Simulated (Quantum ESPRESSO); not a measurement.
# TePb (Fm-3m): phonons by level of theory, part 3 of 6

Wanted: the same phonon run on TePb (Fm-3m) at several levels.

Quantum ESPRESSO 7.5; DFT LDA, scalar-relativistic, plane waves, PseudoDojo norm-conserving pseudopotentials.

So far, highest optical zone-centre mode (no LO-TO term) (cm⁻¹): step 6 (modes with the sum rule) 44.8.

### 9. Self-consistent run for the response, PBE, PseudoDojo NC

Level of this step: DFT PBE, scalar-relativistic, plane waves, PseudoDojo norm-conserving pseudopotentials (Quantum ESPRESSO).

File scf.in:

```
&CONTROL
  calculation = 'scf'
  prefix      = 'x'
  outdir      = './tmp'
  pseudo_dir  = './pseudo'
  tprnfor     = .true.
  tstress     = .true.
/
&SYSTEM
  ibrav       = 2
  celldm(1)   = 12.41492809
  nat         = 2
  ntyp        = 2
  ecutwfc     = 82.0
  occupations = 'fixed'
  nbnd        = 17
/
&ELECTRONS
  conv_thr         = 1.0d-12
  mixing_beta      = 0.7
  electron_maxstep = 100
/
ATOMIC_SPECIES
 Te    127.6000  Te.upf
 Pb    207.2000  Pb.upf
ATOMIC_POSITIONS crystal
 Te     0.500000000   0.500000000   0.500000000
 Pb     0.000000000   0.000000000   0.000000000
K_POINTS automatic
 8 8 8 0 0 0
```

On the command line:

```console
$ OMP_NUM_THREADS=1 mpirun -n 4 pw.x -nk 4 -in scf.in > scf.out
```

What it wrote:

```text
[banners, grids, parts of the stress and lines that vanish by symmetry left out]
[banner, memory and clock lines left out]
Program PWSCF v.7.5

[...]
kinetic-energy cutoff     =      82.0000  Ry
     charge density cutoff     =     328.0000  Ry
     scf convergence threshold =      1.0E-12
[...]
Exchange-correlation= PBE
                           (   1   4   3   4   0   0   0)
[...]
48 Sym. Ops., with inversion, found
[...]
number of k points=    29
[...]
End of self-consistent calculation
[...]
highest occupied, lowest unoccupied level (ev):     8.2378    9.0709
!    total energy              =    -350.54290640 Ry
[...]
convergence has been achieved in  12 iterations
[...]
atom    1 type  1   force =     0.00000000    0.00000000   -0.00000000
     atom    2 type  2   force =     0.00000000    0.00000000   -0.00000000
     Total force =     0.000000     Total SCF correction =     0.000000
[...]
total   stress  (Ry/bohr**3)                   (kbar)     P=       -0.09
[...]
XML data file, charge density, pseudopotentials, collected wavefunctions
```

Wall time 27 s (4 MPI ranks of Arm Neoverse V1, shared host); 1.8 min of CPU time.

This step gave:

```
pressure : -0.009 GPa
```

### 10. Linear response at Γ, PBE, PseudoDojo NC

It starts from a fresh copy of the ground state of step 9.

File ph.in:

```
phonons
&INPUTPH
  prefix = 'x'
  outdir = './tmp'
  fildyn = 'g.dyn'
  tr2_ph = 1.0d-18
  epsil  = .true.
/
0.000000000000 0.000000000000 0.000000000000
```

On the command line:

```console
$ OMP_NUM_THREADS=1 mpirun -n 4 ph.x -nk 4 -in ph.in > ph.out
```

What it wrote:

```text
[banners, grids, parts of the stress and lines that vanish by symmetry left out]
[banner, memory and clock lines left out]
Program PHONON v.7.5

[...]
Exchange-correlation= PBE
                           (   1   4   3   4   0   0   0)
[...]
kinetic-energy cut-off    =      82.0000  Ry
     charge density cut-off    =     328.0000  Ry
     convergence threshold     =      1.0E-18
[...]
Exchange-correlation= PBE
                           (   1   4   3   4   0   0   0)
[...]
q = (   0.0000000   0.0000000   0.0000000 )
     49 Sym.Ops. (with q -> -q+G )
     G cutoff = 1280.5676  (  47855 G-vectors)     FFT grid: ( 54, 54, 54)
     number of k points=    29
[...]
Mode symmetry, O_h (m-3m)  point group:
[...]
Dielectric constant
[...]
End of electric fields calculation
          Dielectric constant in cartesian axis
          (      26.637339737       0.000000000       0.000000000 )
[...]
Ey  (        0.00000       -5.65905       -0.00000 )
      Ez  (        0.00000       -0.00000       -5.65905 )
           atom    2  Pb    Mean Z*:        5.63947
      Ex  (        5.63947       -0.00000       -0.00000 )
      Ey  (       -0.00000        5.63947        0.00000 )
      Ez  (       -0.00000        0.00000        5.63947 )
          Effective charges Sum: Mean:       -0.01958
[...]
Effective charges (d Force / dE) in cartesian axis with asr applied:
           atom    1  Te    Mean Z*:       -5.64926
[...]
atom    2  Pb    Mean Z*:        5.64926
[...]
q = (    0.000000000   0.000000000   0.000000000 )
[...]
freq (    1) =      -0.030623 [THz] =      -1.021487 [cm-1]
     freq (    2) =      -0.030623 [THz] =      -1.021487 [cm-1]
     freq (    3) =      -0.030623 [THz] =      -1.021487 [cm-1]
     freq (    4) =       0.726619 [THz] =      24.237396 [cm-1]
     freq (    5) =       0.726619 [THz] =      24.237396 [cm-1]
     freq (    6) =       0.726619 [THz] =      24.237396 [cm-1]
[...]
Mode symmetry, O_h (m-3m)  point group:
     freq (   1-   3) =         -1.0  [cm-1]   --> T_1u G_15  G_4- I
     freq (   4-   6) =         24.2  [cm-1]   --> T_1u G_15  G_4- I
```

Run time: 12 min. Hardware: 4 MPI ranks; 47 min of CPU time.

This step gave:

```
miss of the charge sum rule                                       : 0.01958 e
largest acoustic frequency at the zone centre before the sum rule : -1.02 cm⁻¹
highest optical zone-centre mode (no LO-TO term)                  : 24.24 cm⁻¹
lowest optical zone-centre mode                                   : 24.24 cm⁻¹
mean high-frequency dielectric constant                           : 26.64
largest Born charge in size (third of the trace)                  : 5.659 e
```

Born charge (rows field, columns displacement), before the sum rule (e), principal values of the symmetric part by kind of site:

| atom | atoms with these values | low | middle | high | mean |
| --- | --- | --- | --- | --- | --- |
| Te1 | 1 | -5.66 | -5.66 | -5.66 | -5.66 |
| Pb2 | 1 | 5.64 | 5.64 | 5.64 | 5.64 |

In full for Pb2:

```
5.64 0.00 0.00
0.00 5.64 0.00
0.00 0.00 5.64
```

The acoustic modes at Γ come out as far as 1.0 cm⁻¹ from zero, where they should vanish, a small numerical error; the Born charges miss their sum rule by 0.020 e, which is good.

### 11. Zone-centre analysis, PBE, PseudoDojo NC

File dynmat.in:

```
&INPUT
  fildyn = 'g.dyn'
  asr    = 'simple'
  fileig = 'dynmat.eig'
  lperm  = .true.
/
```

On the command line:

```console
$ dynmat.x -in dynmat.in > dynmat.out
```

What it wrote:

```text
[banners, grids, parts of the stress and lines that vanish by symmetry left out]
[banner, memory and clock lines left out]
Program DYNMAT v.7.5

     Reading Dynamical Matrix from file g.dyn
     ...Force constants read
     ...epsilon and Z* read
     A direction for q was not specified:TO-LO splitting will be absent

     Polarizability (A^3 units)
     multiply by 0.104758 for Clausius-Mossotti correction
       144.623587   -0.000000    0.000000
         0.000000  144.623587    0.000000
[...]
IR activities are in (D/A)^2/amu units

# mode   [cm-1]    [THz]      IR
    1      0.00    0.0000    0.0000
    2      0.00    0.0000    0.0000
    3      0.00    0.0000    0.0000
    4     24.24    0.7268    9.3239
    5     24.24    0.7268    9.3239
    6     24.24    0.7268    9.3239

Electronic dielectric permittivity tensor (relative, adimensional)
[...]
... with zone-center polar mode contributions
[...]
0.000000  503.899294    0.000000
         0.000000    0.000000  503.899294
```

It took 0.45 s on 1 thread.

Read from the output:

```yaml
mean_static_dielectric_constant: 503.9
```

Unit eigenvectors of the mass-weighted matrix after the sum rule; no LO-TO term. Modes at Γ, with each element's share of the kinetic energy:

| mode | frequency (cm⁻¹) | symmetry | Te % | Pb % |
| --- | --- | --- | --- | --- |
| 1 | 0.0 | acoustic | 38 | 62 |
| 2 | 0.0 | acoustic | 38 | 62 |
| 3 | 0.0 | acoustic | 38 | 62 |
| 4 | 24.2 | T1u | 62 | 38 |
| 5 | 24.2 | T1u | 62 | 38 |
| 6 | 24.2 | T1u | 62 | 38 |

With PBE and PseudoDojo NC the highest optical mode lies at 24 cm⁻¹, -45.9 % from the first level, in a cell 9.2 % larger.

### 12. A frozen mode, PBE, PseudoDojo NC

The atoms are moved along one mode, by 0.015 Å at most in any Cartesian component, and the restoring forces give its frequency without the response code: a check of the response kernel of this functional.

File frozen.in:

```
&CONTROL
  calculation = 'scf'
  prefix      = 'x'
  outdir      = './tmp'
  pseudo_dir  = './pseudo'
  tprnfor     = .true.
/
&SYSTEM
  ibrav       = 2
  celldm(1)   = 12.41492809
  nat         = 2
  ntyp        = 2
  ecutwfc     = 82.0
  occupations = 'fixed'
  nbnd        = 17
/
&ELECTRONS
  conv_thr         = 1.0d-11
  mixing_beta      = 0.7
  electron_maxstep = 100
/
ATOMIC_SPECIES
 Te    127.6000  Te.upf
 Pb    207.2000  Pb.upf
ATOMIC_POSITIONS crystal
 Te     0.497716790   0.502283210   0.497716790
 Pb     0.001406157  -0.001406157   0.001406157
K_POINTS automatic
 8 8 8 0 0 0
```

On the command line:

```console
$ OMP_NUM_THREADS=1 mpirun -n 4 pw.x -nk 4 -in frozen.in > frozen.out
```

What it wrote:

```text
[banners, grids, parts of the stress and lines that vanish by symmetry left out]
[banner, memory and clock lines left out]
Program PWSCF v.7.5

     G-vector sticks info

     bravais-lattice index     =            2
     lattice parameter (alat)  =      12.4149  a.u.
     unit-cell volume          =     478.3796 (a.u.)^3
     number of atoms/cell      =            2
     number of atomic types    =            2
     number of electrons       =        30.00
     number of Kohn-Sham states=           17
     kinetic-energy cutoff     =      82.0000  Ry
     charge density cutoff     =     328.0000  Ry
     scf convergence threshold =      1.0E-11
     mixing beta               =       0.7000
     number of iterations used =            8  plain     mixing
     Exchange-correlation= PBE
                           (   1   4   3   4   0   0   0)

     celldm(1)=  12.414928  celldm(2)=   0.000000  celldm(3)=   0.000000
     celldm(4)=   0.000000  celldm(5)=   0.000000  celldm(6)=   0.000000

     crystal axes: (cart. coord. in units of alat)
               a(1) = (  -0.500000   0.000000   0.500000 )
               a(2) = (   0.000000   0.500000   0.500000 )
               a(3) = (  -0.500000   0.500000   0.000000 )

     reciprocal axes: (cart. coord. in units 2 pi/alat)
               b(1) = ( -1.000000 -1.000000  1.000000 )
               b(2) = (  1.000000  1.000000  1.000000 )
               b(3) = ( -1.000000  1.000000 -1.000000 )

     PseudoPot. # 1 for Te read from file:
     ./pseudo/Te.upf
     Pseudo is Norm-conserving + core correction, Zval = 16.0
     Using radial grid of 1294 points,  6 beta functions with:
                l(1) =   0
                l(2) =   0
                l(3) =   1
                l(4) =   1
                l(5) =   2
                l(6) =   2

     PseudoPot. # 2 for Pb read from file:
     ./pseudo/Pb.upf
     Pseudo is Norm-conserving + core correction, Zval = 14.0
     Using radial grid of 1678 points,  6 beta functions with:
                l(1) =   0
                l(2) =   0
                l(3) =   1
                l(4) =   1
                l(5) =   2
                l(6) =   2

     atomic species   valence    mass     pseudopotential
     Te               16.00   127.60000     Te( 1.00)
     Pb               14.00   207.20000     Pb( 1.00)

      8 Sym. Ops. (no inversion) found

   Cartesian axes

     site n.     atom                  positions (alat units)
         1        Te     tau(   1) = (  -0.4977168   0.5000000   0.5000000  )
         2        Pb     tau(   2) = (  -0.0014062   0.0000000   0.0000000  )

     number of k points=    59
                       cart. coord. in units 2pi/alat
        k(    1) = (   0.0000000   0.0000000   0.0000000), wk =   0.0039062
        k(    2) = (  -0.1250000   0.1250000  -0.1250000), wk =   0.0312500
        k(    3) = (  -0.2500000   0.2500000  -0.2500000), wk =   0.0312500
        [... further k-points left out ...]

     Dense  grid:    47855 G-vectors     FFT dimensions: (  54,  54,  54)

     Initial potential from superposition of free atoms

     starting charge      29.9977, renormalised to      30.0000
     Starting wfcs are   18 randomized atomic wfcs

     per-process dynamical memory:    59.8 Mb

     Self-consistent Calculation

     iteration #  1     ecut=    82.00 Ry     beta= 0.70
     Davidson diagonalization with overlap
     ethr =  1.00E-02,  avg # of iterations =  2.0

     Threshold (ethr) on eigenvalues was too large:
     Diagonalizing with lowered threshold

     Davidson diagonalization with overlap
     ethr =  1.42E-04,  avg # of iterations =  4.4

     total energy              =    -350.52809328 Ry
     estimated scf accuracy    <       0.03997002 Ry

     iteration #  2     ecut=    82.00 Ry     beta= 0.70
     Davidson diagonalization with overlap
     ethr =  1.33E-04,  avg # of iterations =  3.5

     total energy              =    -350.53878535 Ry
     estimated scf accuracy    <       0.01849692 Ry

     iteration #  3     ecut=    82.00 Ry     beta= 0.70
     Davidson diagonalization with overlap
     ethr =  6.17E-05,  avg # of iterations =  2.6

     total energy              =    -350.54285003 Ry
     estimated scf accuracy    <       0.00016415 Ry

     iteration #  4     ecut=    82.00 Ry     beta= 0.70
     Davidson diagonalization with overlap
     ethr =  5.47E-07,  avg # of iterations =  4.7

     total energy              =    -350.54289236 Ry
     estimated scf accuracy    <       0.00005050 Ry

     iteration #  5     ecut=    82.00 Ry     beta= 0.70
     Davidson diagonalization with overlap
     ethr =  1.68E-07,  avg # of iterations =  2.2

     total energy              =    -350.54290213 Ry
     estimated scf accuracy    <       0.00000082 Ry

     iteration #  6     ecut=    82.00 Ry     beta= 0.70
     Davidson diagonalization with overlap
     ethr =  2.74E-09,  avg # of iterations =  4.5

     total energy              =    -350.54290238 Ry
     estimated scf accuracy    <       0.00000097 Ry

     iteration #  7     ecut=    82.00 Ry     beta= 0.70
     Davidson diagonalization with overlap
     ethr =  2.74E-09,  avg # of iterations =  2.7

     total energy              =    -350.54290264 Ry
     estimated scf accuracy    <          9.7E-09 Ry

     iteration #  8     ecut=    82.00 Ry     beta= 0.70
     Davidson diagonalization with overlap
     ethr =  3.24E-11,  avg # of iterations =  4.4

     total energy              =    -350.54290262 Ry
     estimated scf accuracy    <       0.00000004 Ry

     iteration #  9     ecut=    82.00 Ry     beta= 0.70
     Davidson diagonalization with overlap
     ethr =  3.24E-11,  avg # of iterations =  3.6

     total energy              =    -350.54290263 Ry
     estimated scf accuracy    <          3.6E-11 Ry

     iteration # 10     ecut=    82.00 Ry     beta= 0.70
     Davidson diagonalization with overlap
     ethr =  1.21E-13,  avg # of iterations =  4.8

     total energy              =    -350.54290263 Ry
     estimated scf accuracy    <          5.2E-11 Ry

     iteration # 11     ecut=    82.00 Ry     beta= 0.70
     Davidson diagonalization with overlap
     ethr =  1.21E-13,  avg # of iterations =  2.3

     total energy              =    -350.54290263 Ry
     estimated scf accuracy    <          1.9E-11 Ry

     iteration # 12     ecut=    82.00 Ry     beta= 0.70
     Davidson diagonalization with overlap
     ethr =  1.00E-13,  avg # of iterations =  2.9

     End of self-consistent calculation

          k = 0.0000 0.0000 0.0000 (  5985 PWs)   bands (ev):

   -27.7712 -27.7711 -27.7675 -27.7675 -27.7674  -8.3910  -8.3910  -8.3874
    -8.3873  -8.3873  -3.3789   2.5174   7.0886   7.0900   7.0900  12.2799
    12.2837

          k =-0.1250 0.1250-0.1250 (  6000 PWs)   bands (ev):

   -27.7712 -27.7711 -27.7675 -27.7675 -27.7674  -8.3926  -8.3926  -8.3870
    -8.3855  -8.3855  -3.2545   2.1512   7.1254   7.1266   7.2792  11.5394
    11.7261

     [... levels at further k-points left out ...]

     highest occupied, lowest unoccupied level (ev):     8.2367    9.0725

!    total energy              =    -350.54290263 Ry
     estimated scf accuracy    <          1.2E-12 Ry

     The total energy is the sum of the following terms:
     one-electron contribution =    -139.01152440 Ry
     hartree contribution      =      83.92617725 Ry
     xc contribution           =     -89.21335683 Ry
     ewald contribution        =    -206.24419865 Ry

     convergence has been achieved in  12 iterations

     Forces acting on atoms (cartesian axes, Ry/au):

     atom    1 type  1   force =    -0.00016858    0.00000000    0.00000000
     atom    2 type  2   force =     0.00016858    0.00000000    0.00000000

     Total force =     0.000238     Total SCF correction =     0.000000

     XML data file, charge density, pseudopotentials, collected wavefunctions
```

The job ended after 49 s (4 MPI ranks; 3.3 min of CPU time).

Numbers from this step:

```
gap on the k-mesh              : 0.8358 eV
frequency from the forces      : 24.8 cm⁻¹
frequency from linear response : 24.2 cm⁻¹
```

The forces give 24.8 cm⁻¹ against 24.2 cm⁻¹ from linear response after the sum rule.

### 13. Relaxing the cell and atoms, PBE+D3(BJ), GBRV ultrasoft

The potential files change with the level, under the same file names as before.

This step: DFT PBE+D3(BJ), scalar-relativistic, plane waves, GBRV ultrasoft pseudopotentials (Quantum ESPRESSO 7.5).

File relax.in:

```
&CONTROL
  calculation   = 'vc-relax'
  prefix        = 'x'
  outdir        = './tmp'
  pseudo_dir    = './pseudo'
  tprnfor       = .true.
  tstress       = .true.
  forc_conv_thr = 2.0d-05
  etot_conv_thr = 1.0d-07
  nstep         = 40
/
&SYSTEM
  ibrav           = 2
  celldm(1)       = 12.05717781
  nat             = 2
  ntyp            = 2
  ecutwfc         = 48
  ecutrho         = 288.0
  occupations     = 'fixed'
  nbnd            = 12
  vdw_corr        = 'grimme-d3'
  dftd3_version   = 4
  dftd3_threebody = .false.
/
&ELECTRONS
  conv_thr         = 1.0d-11
  mixing_beta      = 0.7
  electron_maxstep = 100
/
&IONS
/
&CELL
  press_conv_thr = 0.2
/
ATOMIC_SPECIES
 Te    127.6000  Te.upf
 Pb    207.2000  Pb.upf
ATOMIC_POSITIONS crystal
 Te     0.500000000   0.500000000   0.500000000
 Pb     0.000000000   0.000000000   0.000000000
K_POINTS automatic
 8 8 8 0 0 0
```

On the command line:

```console
$ OMP_NUM_THREADS=1 mpirun -n 4 pw.x -nk 4 -in relax.in > relax.out
```

What it wrote:

```text
[banners, grids, parts of the stress and lines that vanish by symmetry left out]
[banner, memory and clock lines left out]
Program PWSCF v.7.5

[...]
kinetic-energy cutoff     =      48.0000  Ry
     charge density cutoff     =     288.0000  Ry
     scf convergence threshold =      1.0E-11
[...]
energy convergence thresh.=      1.0E-07
     force convergence thresh. =      2.0E-05
     press convergence thresh. =      2.0E-01
     Exchange-correlation= SLA  PW   PBE  PBE
                           (   1   4   3   4   0   0   0)
[...]
48 Sym. Ops., with inversion, found
[...]
number of k points=    29
[...]
End of self-consistent calculation
[...]
highest occupied, lowest unoccupied level (ev):     8.0695    8.6831
!    total energy              =    -190.77342019 Ry
[...]
convergence has been achieved in  13 iterations
[...]
charge density cutoff     =     288.0000  Ry
     scf convergence threshold =      1.0E-13
[...]
press convergence thresh. =      2.0E-01
     Exchange-correlation= SLA  PW   PBE  PBE
                           (   1   4   3   4   0   0   0)
[...]
48 Sym. Ops., with inversion, found
[...]
number of k points=    29
[...]
c_bands:  1 eigenvalues not converged
[...]
End of self-consistent calculation
[...]
highest occupied, lowest unoccupied level (ev):     7.4869    8.1913
!    total energy              =    -190.77445354 Ry
[...]
convergence has been achieved in  13 iterations
[...]
atom    1 type  1   force =     0.00000000   -0.00000000    0.00000000
     atom    2 type  2   force =    -0.00000000    0.00000000   -0.00000000
     Total force =     0.000000     Total SCF correction =     0.000000
[...]
total   stress  (Ry/bohr**3)                   (kbar)     P=        0.04
[...]
XML data file, charge density, pseudopotentials, collected wavefunctions
```

Run time: 54 s. Hardware: 4 MPI ranks; 3.6 min of CPU time.

Relaxation path:

| step | energy less that of the first step (eV) | largest force (eV/Å) | pressure (GPa) | volume (Å³) |
| --- | --- | --- | --- | --- |
| 1 | 0.0000 | 0.0000 | 1.79 | 64.94 |
| 2 | -0.0058 | 0.0000 | 1.33 | 65.53 |
| 3 | -0.0103 | 0.0000 | 0.84 | 66.19 |
| 4 | -0.0133 | 0.0000 | 0.16 | 67.19 |
| 5 | -0.0135 | 0.0000 | 0.01 | 67.42 |
| 6 | -0.0135 | 0.0000 | 0.00 | 67.43 |
| 7 | -0.0141 | 0.0000 | 0.00 | 67.43 |

| conventional cell, symmetrised | before | after | change |
| --- | --- | --- | --- |
| a (Å) | 6.380 | 6.461 | +1.3 % |
| b (Å) | 6.380 | 6.461 | +1.3 % |
| c (Å) | 6.380 | 6.461 | +1.3 % |
| volume (Å³/atom) | 32.47 | 33.71 | +3.8 % |

The relaxed structure:

```cif
data_structure
_symmetry_space_group_name_H-M 'P 1'
_symmetry_Int_Tables_number 1
_cell_length_a 4.5686
_cell_length_b 4.5686
_cell_length_c 4.5686
_cell_angle_alpha 60.000
_cell_angle_beta 60.000
_cell_angle_gamma 60.000
_cell_volume 67.43
loop_
_atom_site_label
_atom_site_type_symbol
_atom_site_fract_x
_atom_site_fract_y
_atom_site_fract_z
_atom_site_occupancy
Te1 Te 0.50000 0.50000 0.50000 1
Pb2 Pb 0.00000 0.00000 0.00000 1
```

Read from the output:

```yaml
volume_per_atom: 33.71 Å³
pressure: 0.004 GPa
gap_on_the_k_mesh: 0.7044 eV
```

The volume changes by +3.8 % from the cell with which this run began.

[end of part 3 of 6]

[Host names and launcher messages were left out of these logs when they were recorded.]

[Logs are printed without paths, hosts, clocks, repeated set-up lines and the standing remarks that a program may print on its own settings, such as how far it seeks lower states.]

[Hosts, paths, dates, database ids (printed as entryN), source tags and the programs' standing remarks are cut or masked in the printed files.]
